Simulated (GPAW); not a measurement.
# NiO2 (R-3m): G0W0 with GPAW, start to end

How does a plane-wave GW calculation on NiO2 (R-3m) run from the first input to the gap?

Main program and level: GPAW 26.7.0; LDA and many-body steps on it, plane waves.

Report form: the programs' logs are mostly left out.

### Step 1. The starting structure

The structure is trigonal, space group R-3m (No. 166). The conventional cell has a = 2.804 Å, b = 2.804 Å, c = 20.923 Å, α = 90.00°, β = 90.00°, γ = 120.00°. Nearest to Ni lie 6 O at 1.88 Å. Nearest to O lie 3 Ni at 1.88 Å. Farther neighbours and most contacts between anions are not listed.

The cell and positions are those that the Materials Project relaxed with its own functionals (PBE, PBE+U or r2SCAN), kept fixed.

### Step 2. Ground state

This step: GPAW 26.7.0; DFT, LDA, plane waves, PAW.

The ground-state density comes first.

run.py reads:

```python
import json
import numpy as np
from gpaw.mpi import world
from ase import Atoms
from gpaw import GPAW, PW, FermiDirac

atoms = Atoms(['Ni', 'O', 'O'],
    cell=[[1.4021288975, 0.8095194964, 6.9742947559],
      [-1.4021288975, 0.8095194964, 6.9742947559],
      [0.0000000000, -1.6190389929, 6.9742947559]],
    scaled_positions=[[0.0000000000, 0.0000000000, 0.0000000000],
      [0.6212110000, 0.6212110000, 0.6212110000],
      [0.3787890000, 0.3787890000, 0.3787890000]],
    pbc=(True, True, True))
calc = GPAW(mode=PW(600),
    xc='LDA',
    kpts={'size': (10, 10, 10), 'gamma': True},
    occupations=FermiDirac(0.001),
    nbands=-7,
    convergence={'density': 1e-6, 'bands': -3},
    maxiter=100,
    txt='gs.txt')
atoms.calc = calc
res = {'energy': atoms.get_potential_energy()}
kpts = calc.get_ibz_k_points()
res['kpts'] = kpts
res['eigenvalues'] = [calc.get_eigenvalues(kpt=k) for k in range(len(kpts))]
res['n_electrons'] = calc.get_number_of_electrons()
calc.write('gs.gpw')

if world.rank == 0:
    with open('result.json', 'w') as f:
        json.dump(res, f, default=lambda x: x.tolist())
```

Run with:

```
$ mpirun -n 4 gpaw python run.py
```

Wall time 83 s (4 MPI ranks of Arm Neoverse V2, shared host); peak memory 1.2 GiB; 5.5 min of CPU time.

Numbers from this step:

```
total energy               : -22.16 eV
gap                        : 1.264 eV
k of the valence top       : 0.5, 0.5, 0.4
k of the conduction bottom : 0.4, 0.4, 0.1
least direct gap           : 1.451 eV
```

The gap is indirect, with the least direct gap 0.19 eV higher.

### Step 3. Bands along the symmetry lines

Levels along a band path, at the cheap level, show where the edges lie and whether the meshes to come will hold them.

run.py reads:

```python
import json
import numpy as np
from gpaw.mpi import world
from gpaw import GPAW

path = [[0.000000, 0.000000, 0.000000],
    [0.062500, 0.062500, 0.062500],
    [0.125000, 0.125000, 0.125000],
    [0.187500, 0.187500, 0.187500],
    [0.250000, 0.250000, 0.250000],
    [0.312500, 0.312500, 0.312500],
    [0.375000, 0.375000, 0.375000],
    [0.437500, 0.437500, 0.437500],
    [0.500000, 0.500000, 0.500000],
    [0.540544, 0.459456, 0.500000],
    [0.581088, 0.418912, 0.500000],
    [0.621632, 0.378368, 0.500000],
    [0.662176, 0.337824, 0.500000],
    [0.702720, 0.297280, 0.500000],
    [0.743264, 0.256736, 0.500000],
    [0.783808, 0.216192, 0.500000],
    [0.824352, 0.175648, 0.500000],
    [0.500000, -0.175648, 0.175648],
    [0.500000, -0.153692, 0.153692],
    [0.500000, -0.131736, 0.131736],
    [0.500000, -0.109780, 0.109780],
    [0.500000, -0.087824, 0.087824],
    [0.500000, -0.065868, 0.065868],
    [0.500000, -0.043912, 0.043912],
    [0.500000, -0.021956, 0.021956],
    [0.500000, 0.000000, 0.000000],
    [0.437500, 0.000000, 0.000000],
    [0.375000, 0.000000, 0.000000],
    [0.312500, 0.000000, 0.000000],
    [0.250000, 0.000000, 0.000000],
    [0.187500, 0.000000, 0.000000],
    [0.125000, 0.000000, 0.000000],
    [0.062500, 0.000000, 0.000000],
    [0.000000, 0.000000, 0.000000],
    [0.042228, -0.042228, 0.000000],
    [0.084456, -0.084456, 0.000000],
    [0.126684, -0.126684, 0.000000],
    [0.168912, -0.168912, 0.000000],
    [0.211140, -0.211140, 0.000000],
    [0.253368, -0.253368, 0.000000],
    [0.295596, -0.295596, 0.000000],
    [0.337824, -0.337824, 0.000000],
    [0.662176, 0.000000, 0.337824],
    [0.641904, 0.000000, 0.358096],
    [0.621632, 0.000000, 0.378368],
    [0.601360, 0.000000, 0.398640],
    [0.581088, 0.000000, 0.418912],
    [0.560816, 0.000000, 0.439184],
    [0.540544, 0.000000, 0.459456],
    [0.520272, 0.000000, 0.479728],
    [0.500000, 0.000000, 0.500000],
    [0.437500, 0.000000, 0.437500],
    [0.375000, 0.000000, 0.375000],
    [0.312500, 0.000000, 0.312500],
    [0.250000, 0.000000, 0.250000],
    [0.187500, 0.000000, 0.187500],
    [0.125000, 0.000000, 0.125000],
    [0.062500, 0.000000, 0.062500],
    [0.000000, 0.000000, 0.000000]]
calc = GPAW('gs.gpw').fixed_density(kpts=path,
    symmetry='off',
    nbands=24,
    convergence={'bands': 20},
    txt='bands.txt')
res = {}
kpts = calc.get_ibz_k_points()
res['kpts'] = kpts
res['eigenvalues'] = [calc.get_eigenvalues(kpt=k) for k in range(len(kpts))]
res['n_electrons'] = calc.get_number_of_electrons()

if world.rank == 0:
    with open('result.json', 'w') as f:
        json.dump(res, f, default=lambda x: x.tolist())
```

Run with:

```
$ mpirun -n 4 gpaw python run.py
```

The job ended after 32 s (4 MPI ranks; peak memory 1.2 GiB; 2.1 min of CPU time).

Numbers from this step:

```yaml
gap: 1.221 eV
k_of_the_valence_top: 0.5811, 0.4189, 0.5
k_of_the_conduction_bottom: 0.25, 0, 0.25
least_direct_gap: 1.437 eV
```

The gap is 1.221 eV, −0.044 eV from the run before at this level.

Electronic bands along the path, in eV, zero at the top of the highest filled band:

| point | band 11 | band 12 | band 13 | band 14 | band 15 | band 16 | band 17 | band 18 |
| --- | --- | --- | --- | --- | --- | --- | --- | --- |
| Γ | -1.33 | -1.02 | -1.02 | -0.10 | 2.35 | 2.35 | 6.93 | 10.13 |
| halfway | -1.36 | -1.02 | -1.02 | -0.09 | 2.35 | 2.35 | 7.21 | 9.18 |
| T | -1.38 | -1.02 | -1.02 | -0.08 | 2.35 | 2.35 | 7.77 | 8.31 |
| halfway | -1.29 | -1.07 | -0.35 | -0.31 | 1.39 | 1.78 | 9.42 | 11.00 |
| H2 | -2.78 | -1.61 | -0.64 | -0.56 | 1.57 | 1.59 | 13.90 | 14.19 |
| jump to H0 | -2.78 | -1.62 | -0.64 | -0.56 | 1.57 | 1.59 | 13.90 | 14.19 |
| halfway | -2.28 | -1.51 | -1.02 | -0.54 | 1.67 | 1.79 | 12.88 | 13.12 |
| L | -1.78 | -1.55 | -1.50 | -0.88 | 1.72 | 2.24 | 11.88 | 12.47 |
| halfway | -1.35 | -0.72 | -0.68 | -0.23 | 1.23 | 2.12 | 8.75 | 11.54 |
| Γ | -1.33 | -1.02 | -1.02 | -0.10 | 2.35 | 2.35 | 6.93 | 10.13 |
| halfway | -1.30 | -1.13 | -0.41 | -0.28 | 1.41 | 1.74 | 9.36 | 12.11 |
| S0 | -2.79 | -1.62 | -0.62 | -0.58 | 1.58 | 1.58 | 14.00 | 14.16 |
| jump to S2 | -2.79 | -1.62 | -0.62 | -0.58 | 1.58 | 1.58 | 14.00 | 14.16 |
| halfway | -2.23 | -1.50 | -1.06 | -0.57 | 1.67 | 1.84 | 12.81 | 13.28 |
| F | -1.77 | -1.55 | -1.50 | -0.88 | 1.71 | 2.24 | 12.10 | 12.65 |
| halfway | -1.35 | -0.72 | -0.68 | -0.22 | 1.22 | 2.12 | 8.89 | 11.09 |
| Γ | -1.33 | -1.02 | -1.02 | -0.10 | 2.35 | 2.35 | 6.93 | 10.13 |

### Step 4. Empty states on the mesh, 4×4×4 mesh, 169 bands

The sums over transitions need many empty states on a uniform mesh; this step solves for them.

run.py reads:

```python
import json
import numpy as np
from gpaw.mpi import world
from gpaw import GPAW

calc = GPAW('gs.gpw').fixed_density(kpts={'size': (4, 4, 4), 'gamma': True},
    parallel={'domain': 1, 'band': 1},
    txt='nscf.txt')
calc.diagonalize_full_hamiltonian(nbands=169)
calc.write('full.gpw', mode='all')
res = {}
kpts = calc.get_ibz_k_points()
res['kpts'] = kpts
res['eigenvalues'] = [calc.get_eigenvalues(kpt=k) for k in range(len(kpts))]
res['n_electrons'] = calc.get_number_of_electrons()

if world.rank == 0:
    with open('result.json', 'w') as f:
        json.dump(res, f, default=lambda x: x.tolist())
```

Run with:

```
$ mpirun -n 4 gpaw python run.py
```

Elapsed: 38 s, on 4 MPI ranks; peak memory 1.9 GiB.

This step gave:

```yaml
gap: 1.300 eV
k_of_the_valence_top: 0.5, 0.5, 0.5
k_of_the_conduction_bottom: 0.5, 0.5, 0.25
least_direct_gap: 1.437 eV
k_points_computed: 13
lowest_point_of_the_top_converged_band_above_the_valence_top: 120.6955 eV
```

On this mesh the gap is 1.300 eV. The earlier step found 1.264 eV, so this mesh misses an edge.

### Step 5. Screening and self-energy, 4×4×4 mesh, 74 bands, screening to 78 eV

G0W0 replaces the xc potential by the self-energy, built once from these orbitals. Only a window of levels is corrected, while the sums run over the empty bands that the input names.

This step: G0W0 on LDA, plane waves, PAW.

run.py reads:

```python
import json
import numpy as np
from gpaw.mpi import world
from gpaw.response.g0w0 import G0W0

gw = G0W0('full.gpw',
    filename='gw',
    kpts=[0, 11, 12],
    bands=(12, 16),
    ecut=78,
    nbands=74,
    integrate_gamma='WS',
    ppa=True)
gw.calculate()
res = {mode: {k: v for k, v in r.items() if k != 'sigma_eskwn'}
       for mode, r in gw.all_results.items()}

if world.rank == 0:
    with open('result.json', 'w') as f:
        json.dump(res, f, default=lambda x: x.tolist())
```

Run with:

```
$ mpirun -n 4 gpaw python run.py
```

It took 2.7 min on 4 MPI ranks; peak memory 2.4 GiB; 11 min of CPU time.

Numbers from this step:

| Item | Value |
| --- | --- |
| G0W0 gap on the points computed | 3.331 eV |
| least direct G0W0 gap on the computed points | 3.400 eV |
| Z at the valence top | 0.7040 |
| Z at the conduction bottom | 0.7251 |
| starting gap on the mesh | 1.300 eV |
| k of the valence top | 0.5, 0.5, 0.5 |
| k of the conduction bottom | 0.5, 0.5, 0.25 |

The gap on the mesh goes from 1.30 eV to 3.33 eV, a correction of +2.03 eV. The start differs from the 1.26 eV found before because the two sample other k points.

Limits: finite bands, cutoff and mesh; no spin polarisation; d states lean on the start. v1 is the top filled band, c1 the lowest empty one. The levels before and after the correction (eV, zero at the valence-band top of each column):

```
           conduction bottom  valence top
Kohn-Sham               1.30         0.00
     G0W0               3.33         0.00
```

```
                         level  energy (eV)
Kohn-Sham    (0.5 0.5 0.25) v2       -0.603
Kohn-Sham    (0.5 0.5 0.25) v1       -0.137
Kohn-Sham    (0.5 0.5 0.25) c1        1.300
Kohn-Sham    (0.5 0.5 0.25) c2        2.193
Kohn-Sham     (0.5 0.5 0.5) v2       -0.938
Kohn-Sham     (0.5 0.5 0.5) v1        0.000
Kohn-Sham  (0.5 0.5 0.5) c1-c2        2.431
     G0W0    (0.5 0.5 0.25) v2       -0.511
     G0W0    (0.5 0.5 0.25) v1       -0.069
     G0W0    (0.5 0.5 0.25) c1        3.331
     G0W0    (0.5 0.5 0.25) c2        4.310
     G0W0     (0.5 0.5 0.5) v2       -0.728
     G0W0     (0.5 0.5 0.5) v1        0.000
     G0W0  (0.5 0.5 0.5) c1-c2        4.487
```

### Step 6. Where the time went

Times are wall times on 4 MPI ranks of Arm Neoverse V2, shared host, good to a factor of about two.

```csv
step,time,share,memory (GiB)
ground state,83 s,26 %,1.2
bands along the symmetry lines,32 s,10 %,1.2
empty states on the mesh,38 s,12 %,1.9
screening and self-energy,2.7 min,52 %,2.4
```

### Step 7. Results

* LDA gap: 1.22 eV, indirect
* G0W0 gap on the mesh: 3.33 eV
* G0W0 gap over the zone (rigid shift): 3.25 eV
* GW settings: 4×4×4 mesh, 74 bands, screening to 78 eV, Godby-Needs plasmon pole
* known limits: not at the basis limit; no spin polarisation; d states lean on the start

What this shows: G0W0 moves the gap on the mesh from 1.30 eV to 3.33 eV (+2.03 eV), with Z of 0.70 and 0.73 at the edges. The mesh misses the band edges by 0.08 eV in all; a rigid shift gives 3.25 eV for the zone. Only 3 of the mesh's irreducible points were corrected, so a valley elsewhere could overtake. The dearest step here is «screening and self-energy». Bands and cutoff are finite, so the gap is not at the basis limit. The miss can reach some tenths of an eV and take either sign; the mesh is an error of its own. These stock PAW sets were not made for GW. In the G0W0 run levels were corrected at 3 k points alone, so a gap called «on the mesh» is the least over those, and an edge elsewhere would be missed. A denser mesh or path gives a starting gap of 1.22 eV: the GW mesh misses a band edge, so its gaps are not the fundamental one. The runs have no spin polarisation. For a closed low-spin shell that is the natural state; where a d or f shell is open it is a constraint, and the gap is then not the crystal's own. With d states at the gap, one-shot GW leans hard on its start.

[Paths, hosts, dates, memory and timing lines, banners, echoed tables and standing remarks are left out of the program output.]

[Logs are printed without paths, hosts, clocks, repeated set-up lines and the standing remarks that a program may print on its own settings, such as how far it seeks lower states.]

[Runs of the session that timed out or met a known fault of the program may be left out.]

[Hosts, paths, dates, database ids (printed as entryN), source tags and the programs' standing remarks are cut or masked in the printed files.]
